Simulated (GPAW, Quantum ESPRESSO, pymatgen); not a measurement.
**Na2Te: is the PBEsol cell converged?**

The experiment: a structure determination of Na2Te (Inorganic Chemistry 31 2127 1992; from the Crystallography Open Database) gives coordinates of symmetry Fm-3m and, in the standard setting, a = 7.3000 Å; the temperature isn't stated. Of 1 other database entry left by a screen for date, conditions and known doubts (one for each paper, copies merged, outliers from papers on other subjects dropped), 1 agrees within 0.3 % on the edges; its volume differs by +0.6 %. The edges are given to two decimals, so volume errors under about 0.2 % aren't resolved. The calculations give a static lattice, without the thermal and zero-point expansion that the measured cell holds, so a cell somewhat smaller than measured can be the better one. Before PBEsol is judged against this, how far do numerical settings move its result?

Program: Quantum ESPRESSO 7.5. Level of theory: plane-wave DFT, scalar-relativistic, without spin-orbit coupling; levels PBEsol, program as each step says. Results are calculated unless marked as measured.

## Step 1: The starting structure

Symmetry: Fm-3m, No. 225, cubic system. The conventional cell has a = 7.300 Å, b = 7.300 Å, c = 7.300 Å, α = 90.00°, β = 90.00°, γ = 90.00°. Nearest to Na lie 4 Te at 3.16 Å. Nearest to Te lie 8 Na at 3.16 Å. Farther neighbours and most contacts between anions are not listed.

As a file:

```cif
data_structure
_symmetry_space_group_name_H-M 'Fm-3m'
_symmetry_Int_Tables_number 225
_cell_length_a 7.3000
_cell_length_b 7.3000
_cell_length_c 7.3000
_cell_angle_alpha 90.000
_cell_angle_beta 90.000
_cell_angle_gamma 90.000
_cell_volume 389.02
loop_
_atom_site_label
_atom_site_type_symbol
_atom_site_symmetry_multiplicity
_atom_site_Wyckoff_symbol
_atom_site_fract_x
_atom_site_fract_y
_atom_site_fract_z
_atom_site_occupancy
Na1 Na 8 c 0.25000 0.75000 0.75000 1
Te1 Te 4 a 0.00000 0.00000 0.00000 1
```

## Step 2: PBEsol, the base run (Quantum ESPRESSO, GBRV 1.5 ultrasoft)

PBEsol is the base level; it sets the cell against which the other runs are read. The cutoff is 544 eV.

The input, pw.in:

```
&control
  calculation = 'vc-relax'
  pseudo_dir = './'
  outdir = './tmp'
  disk_io = 'none'
  tstress = .true.
  tprnfor = .true.
  forc_conv_thr = 3.89e-04
  etot_conv_thr = 1.0e-4
  nstep = 60
/
&system
  ibrav = 0
  nat = 3
  ntyp = 2
  ecutwfc = 40
  ecutrho = 240
  occupations = 'smearing'
  smearing = 'fd'
  degauss = 0.00367
/
&electrons
  conv_thr = 1.5e-08
  mixing_beta = 0.4
  electron_maxstep = 120
/
&ions
/
&cell
  press_conv_thr = 0.15
/
ATOMIC_SPECIES
  Na 22.990 na_pbesol_v1.5.uspp.F.UPF
  Te 127.600 te_pbesol_v1.uspp.F.UPF
CELL_PARAMETERS angstrom
  0.00000000 3.65000000 3.65000000
  3.65000000 0.00000000 3.65000000
  3.65000000 3.65000000 0.00000000
ATOMIC_POSITIONS crystal
  Na 0.25000000 0.25000000 0.25000000
  Na 0.75000000 0.75000000 0.75000000
  Te 0.00000000 0.00000000 0.00000000
K_POINTS automatic
  8 8 8 0 0 0
```

On the command line:

```sh
OMP_NUM_THREADS=1 mpirun -n 4 pw.x -nk 4 -in pw.in > pw.x.log
```

The log of the run:

```text
Program PWSCF v.7.5 starts

     This program is part of the open-source Quantum ESPRESSO suite
     for quantum simulation of materials; please cite
         "P. Giannozzi et al., J. Phys.:Condens. Matter 21 395502 (2009);
         "P. Giannozzi et al., J. Phys.:Condens. Matter 29 465901 (2017);
         "P. Giannozzi et al., J. Chem. Phys. 152 154105 (2020);
          URL
     in publications or presentations arising from this work. More details at

     Parallel version (MPI & OpenMP), running on       4 processor cores
     Number of MPI processes:                 4
     Threads/MPI process:                     1

     MPI processes distributed on     1 nodes
     137651 MiB available memory on the printing compute node when the environment starts

     Current dimensions of program PWSCF are:
     Max number of different atomic species (ntypx) = 10
     Max number of k-points (npk) =  40000
     Max angular momentum in pseudopotentials (lmaxx) =  4
     Message from routine setup:
     using ibrav=0 with symmetry is DISCOURAGED, use correct ibrav instead

     K-points division:     npool     =       4
     Subspace diagonalization in iterative solution of the eigenvalue problem:
     a serial algorithm will be used

     G-vector sticks info
     --------------------
     sticks:   dense  smooth     PW     G-vecs:    dense   smooth      PW
     Sum        1573    1045    313                41151    22371    3695

     Using Slab Decomposition

     bravais-lattice index     =            0
     lattice parameter (alat)  =       9.7545  a.u.
     unit-cell volume          =     656.3042 (a.u.)^3
     number of atoms/cell      =            3
     number of atomic types    =            2
     number of electrons       =        24.00
     number of Kohn-Sham states=           16
     kinetic-energy cutoff     =      40.0000  Ry
     charge density cutoff     =     240.0000  Ry
     scf convergence threshold =      1.5E-08
     mixing beta               =       0.4000
     number of iterations used =            8  plain     mixing
     energy convergence thresh.=      1.0E-04
     force convergence thresh. =      3.9E-04
     press convergence thresh. =      1.5E-01
     Exchange-correlation= SLA  PW   PSX  PSC
                           (   1   4  10   8   0   0   0)
     nstep                     =           60

     celldm(1)=   9.754539  celldm(2)=   0.000000  celldm(3)=   0.000000
     celldm(4)=   0.000000  celldm(5)=   0.000000  celldm(6)=   0.000000

     crystal axes: (cart. coord. in units of alat)
               a(1) = (   0.000000   0.707107   0.707107 )
               a(2) = (   0.707107   0.000000   0.707107 )
               a(3) = (   0.707107   0.707107   0.000000 )

     reciprocal axes: (cart. coord. in units 2 pi/alat)
               b(1) = ( -0.707107  0.707107  0.707107 )
               b(2) = (  0.707107 -0.707107  0.707107 )
               b(3) = (  0.707107  0.707107 -0.707107 )

     PseudoPot. # 1 for Na read from file:
     ./na_pbesol_v1.5.uspp.F.UPF
     Pseudo is Ultrasoft, Zval =  9.0
     Generated by new atomic code, or converted to UPF format
     Using radial grid of  819 points,  5 beta functions with:
                l(1) =   0
                l(2) =   0
                l(3) =   1
                l(4) =   1
                l(5) =   2
     Q(r) pseudized with  8 coefficients,  rinner =    1.250   1.250   1.250
                                                       1.250   1.250

     PseudoPot. # 2 for Te read from file:
     ./te_pbesol_v1.uspp.F.UPF
     Pseudo is Ultrasoft + core correction, Zval =  6.0
     Generated by new atomic code, or converted to UPF format
     Using radial grid of  891 points,  5 beta functions with:
                l(1) =   0
                l(2) =   0
                l(3) =   1
                l(4) =   1
                l(5) =   2
     Q(r) pseudized with  6 coefficients,  rinner =    1.800   1.800   1.800
                                                       1.800   1.800

     atomic species   valence    mass     pseudopotential
     Na                9.00    22.99000     Na( 1.00)
     Te                6.00   127.60000     Te( 1.00)

     48 Sym. Ops., with inversion, found

   Cartesian axes

     site n.     atom                  positions (alat units)
         1        Na     tau(   1) = (   0.3535534   0.3535534   0.3535534  )
         2        Na     tau(   2) = (   1.0606602   1.0606602   1.0606602  )
         3        Te     tau(   3) = (   0.0000000   0.0000000   0.0000000  )

     number of k points=    29  Fermi-Dirac smearing, width (Ry)=  0.0037
     [... k-point list left out ...]

     Dense  grid:    41151 G-vectors     FFT dimensions: (  50,  50,  50)

     Smooth grid:    22371 G-vectors     FFT dimensions: (  40,  40,  40)

     Estimated max dynamical RAM per process >      57.42 MB

     Estimated total dynamical RAM >     199.54 MB

     Initial potential from superposition of free atoms

     starting charge      23.9869, renormalised to      24.0000
     Starting wfcs are   14 randomized atomic wfcs +    2 random wfcs

     total cpu time spent up to now is        0.9 secs

     per-process dynamical memory:    47.0 Mb

     Self-consistent Calculation

[...]
kinetic-energy cutoff     =      40.0000  Ry
     charge density cutoff     =     240.0000  Ry
     scf convergence threshold =      1.5E-10
     mixing beta               =       0.4000
     number of iterations used =            8  plain     mixing
     press convergence thresh. =      1.5E-01
     Exchange-correlation= SLA  PW   PSX  PSC
                           (   1   4  10   8   0   0   0)

     celldm(1)=   9.754539  celldm(2)=   0.000000  celldm(3)=   0.000000
     celldm(4)=   0.000000  celldm(5)=   0.000000  celldm(6)=   0.000000

     crystal axes: (cart. coord. in units of alat)
               a(1) = (   0.000000   0.702609   0.702609 )
               a(2) = (   0.702609   0.000000   0.702609 )
               a(3) = (   0.702609   0.702609   0.000000 )

     reciprocal axes: (cart. coord. in units 2 pi/alat)
               b(1) = ( -0.711634  0.711634  0.711634 )
               b(2) = (  0.711634 -0.711634  0.711634 )
               b(3) = (  0.711634  0.711634 -0.711634 )

     PseudoPot. # 1 for Na read from file:
     ./na_pbesol_v1.5.uspp.F.UPF
     Pseudo is Ultrasoft, Zval =  9.0
     Generated by new atomic code, or converted to UPF format
     Using radial grid of  819 points,  5 beta functions with:
[...]
Q(r) pseudized with  8 coefficients,  rinner =    1.250   1.250   1.250
                                                       1.250   1.250

     PseudoPot. # 2 for Te read from file:
     ./te_pbesol_v1.uspp.F.UPF
     Pseudo is Ultrasoft + core correction, Zval =  6.0
     Generated by new atomic code, or converted to UPF format
     Using radial grid of  891 points,  5 beta functions with:
                l(1) =   0
                l(2) =   0
                l(3) =   1
                l(4) =   1
                l(5) =   2
     Q(r) pseudized with  6 coefficients,  rinner =    1.800   1.800   1.800
                                                       1.800   1.800

     atomic species   valence    mass     pseudopotential
     Na                9.00    22.99000     Na( 1.00)
     Te                6.00   127.60000     Te( 1.00)

     48 Sym. Ops., with inversion, found

   Cartesian axes

     site n.     atom                  positions (alat units)
         1        Na     tau(   1) = (   0.3513044   0.3513044   0.3513044  )
         2        Na     tau(   2) = (   1.0539132   1.0539132   1.0539132  )
         3        Te     tau(   3) = (   0.0000000  -0.0000000  -0.0000000  )

     number of k points=    29  Fermi-Dirac smearing, width (Ry)=  0.0037
     [... k-point list left out ...]

     Dense  grid:    40533 G-vectors     FFT dimensions: (  48,  48,  48)

     Smooth grid:    22123 G-vectors     FFT dimensions: (  40,  40,  40)

     Estimated max dynamical RAM per process >      56.35 MB

     Estimated total dynamical RAM >     195.71 MB

     Initial potential from superposition of free atoms

     starting charge      23.9869, renormalised to      24.0000
     Starting wfcs are   14 randomized atomic wfcs +    2 random wfcs

[...]
per-process dynamical memory:    45.6 Mb

     Self-consistent Calculation

[...]
total energy              =    -216.96148997 Ry
[...]
iteration #  6     ecut=    40.00 Ry     beta= 0.40
     Davidson diagonalization with overlap
     ethr =  4.53E-09,  avg # of iterations =  2.1

     total cpu time spent up to now is       30.5 secs

     total energy              =    -216.96149055 Ry
     estimated scf accuracy    <       0.00000015 Ry

     iteration #  7     ecut=    40.00 Ry     beta= 0.40
     Davidson diagonalization with overlap
     ethr =  6.26E-10,  avg # of iterations =  2.0

     total cpu time spent up to now is       31.2 secs

     total energy              =    -216.96149066 Ry
     estimated scf accuracy    <       0.00000002 Ry

     iteration #  8     ecut=    40.00 Ry     beta= 0.40
     Davidson diagonalization with overlap
     ethr =  6.98E-11,  avg # of iterations =  2.0

     total cpu time spent up to now is       31.8 secs

     total energy              =    -216.96149069 Ry
     estimated scf accuracy    <          2.0E-09 Ry

     iteration #  9     ecut=    40.00 Ry     beta= 0.40
     Davidson diagonalization with overlap
     ethr =  8.19E-12,  avg # of iterations =  2.5

     total cpu time spent up to now is       32.5 secs

     total energy              =    -216.96149070 Ry
     estimated scf accuracy    <          4.1E-10 Ry

     iteration # 10     ecut=    40.00 Ry     beta= 0.40
     Davidson diagonalization with overlap
     ethr =  1.70E-12,  avg # of iterations =  2.0

     total cpu time spent up to now is       33.1 secs

     End of self-consistent calculation
     [... eigenvalues left out ...]
     the Fermi energy is     2.8292 ev

!    total energy              =    -216.96149071 Ry
     estimated scf accuracy    <          4.1E-11 Ry
     smearing contrib. (-TS)   =      -0.00000000 Ry
     internal energy E=F+TS    =    -216.96149071 Ry

     The total energy is F=E-TS. E is the sum of the following terms:
     one-electron contribution =    -173.89320533 Ry
     hartree contribution      =      91.32324779 Ry
     xc contribution           =     -42.64755121 Ry
     ewald contribution        =     -91.74398196 Ry

     convergence has been achieved in  10 iterations

     Forces acting on atoms (cartesian axes, Ry/au):

     atom    1 type  1   force =     0.00000000   -0.00000000   -0.00000000
     atom    2 type  1   force =    -0.00000000    0.00000000    0.00000000
     atom    3 type  2   force =    -0.00000000    0.00000000    0.00000000

     Total force =     0.000000     Total SCF correction =     0.000000

     Computing stress (Cartesian axis) and pressure

          total   stress  (Ry/bohr**3)                   (kbar)     P=        0.00
   0.00000003   0.00000000  -0.00000000            0.00        0.00       -0.00
   0.00000000   0.00000003   0.00000000            0.00        0.00        0.00
   0.00000000   0.00000000   0.00000003            0.00        0.00        0.00

     Message from routine punch:
     Nothing written, as per user request (disk_io='none')

     [... timings left out ...]
=------------------------------------------------------------------------------=
   JOB DONE.
=------------------------------------------------------------------------------=
```

Run time: 34 s. Hardware: 4 MPI ranks of Arm Neoverse V1, shared host; peak memory 0.35 GiB.

The steps of the relaxation:

```csv
step,energy less that of the first step (eV),largest force (eV/Å),volume (Å³)
1,0.0000,0.0000,97.25
2,-0.0004,0.0000,97.07
3,-0.0009,0.0000,96.79
4,-0.0015,0.0000,96.38
5,-0.0021,0.0000,95.76
6,-0.0021,0.0000,95.41
7,-0.0021,0.0000,95.41
```

```csv
"conventional cell, symmetrised",before,after,change
a (Å),7.300,7.254,-0.6 %
b (Å),7.300,7.254,-0.6 %
c (Å),7.300,7.254,-0.6 %
volume (Å³/atom),32.42,31.80,-1.9 %
```

The relaxed structure:

```xyz
3
Lattice="0.0000 3.6268 3.6268 3.6268 0.0000 3.6268 3.6268 3.6268 0.0000" Properties=species:S:1:pos:R:3 pbc="T T T"
Na    1.8134    1.8134    1.8134
Na    5.4402    5.4402    5.4402
Te    0.0000    0.0000    0.0000
```

Quantum ESPRESSO ends a cell relaxation with one calculation on a basis chosen anew, whose energy isn't comparable with those of the walk. The program keeps the symmetry of the start, so no distortion to lower symmetry was tested.

Conventional cell: a = 7.2536 Å (-0.64 %); volume 31.803 Å³ an atom.

PBEsol: volume error -1.9 %.

## Step 3: PBEsol, k-mesh 4×4×4

This run takes the base input with another k-mesh, to see whether the cell has converged in Brillouin-zone sampling.

pw.in: that of step 2 with these lines changed.

```diff
@@ -43,2 +43,2 @@
 K_POINTS automatic
-  8 8 8 0 0 0
+  4 4 4 0 0 0
```

The log of the run:

```text
[banner, memory and clock lines left out]
Program PWSCF v.7.5 starts

          URL

     Message from routine setup:
     using ibrav=0 with symmetry is DISCOURAGED, use correct ibrav instead

     G-vector sticks info

     bravais-lattice index     =            0
     lattice parameter (alat)  =       9.7545  a.u.
     unit-cell volume          =     656.3042 (a.u.)^3
     number of atoms/cell      =            3
[...]
Total force =     0.000000     Total SCF correction =     0.000000

     Computing stress (Cartesian axis) and pressure

          total   stress  (Ry/bohr**3)                   (kbar)     P=       -0.00
[...]
0.00000000  -0.00000001  -0.00000000            0.00       -0.00       -0.00
  -0.00000000   0.00000000  -0.00000001           -0.00        0.00       -0.00

     Message from routine punch:
     Nothing written, as per user request (disk_io='none')

     [... timings left out ...]
[key lines of the parts left out:]
!    total energy              =    -216.96084668 Ry
the Fermi energy is     2.7895 ev
convergence has been achieved in  10 iterations
```

Elapsed: 15 s, on 4 MPI ranks; peak memory 0.34 GiB; 59 s of CPU time.

Conventional cell: a = 7.2567 Å (-0.59 %); volume 31.844 Å³ an atom.

PBEsol, k-mesh 4×4×4: volume error -1.8 %, against -1.9 % for PBEsol; the edges move by 0.04 % at most.

[end of part 1 of 2]

[Logs are printed without paths, hosts, clocks, repeated set-up lines and the standing remarks that a program may print on its own settings, such as how far it seeks lower states.]

[Hosts, paths, dates, database ids (printed as entryN), source tags and the programs' standing remarks are cut or masked in the printed files.]

[Quantum ESPRESSO's closing line is left out.]
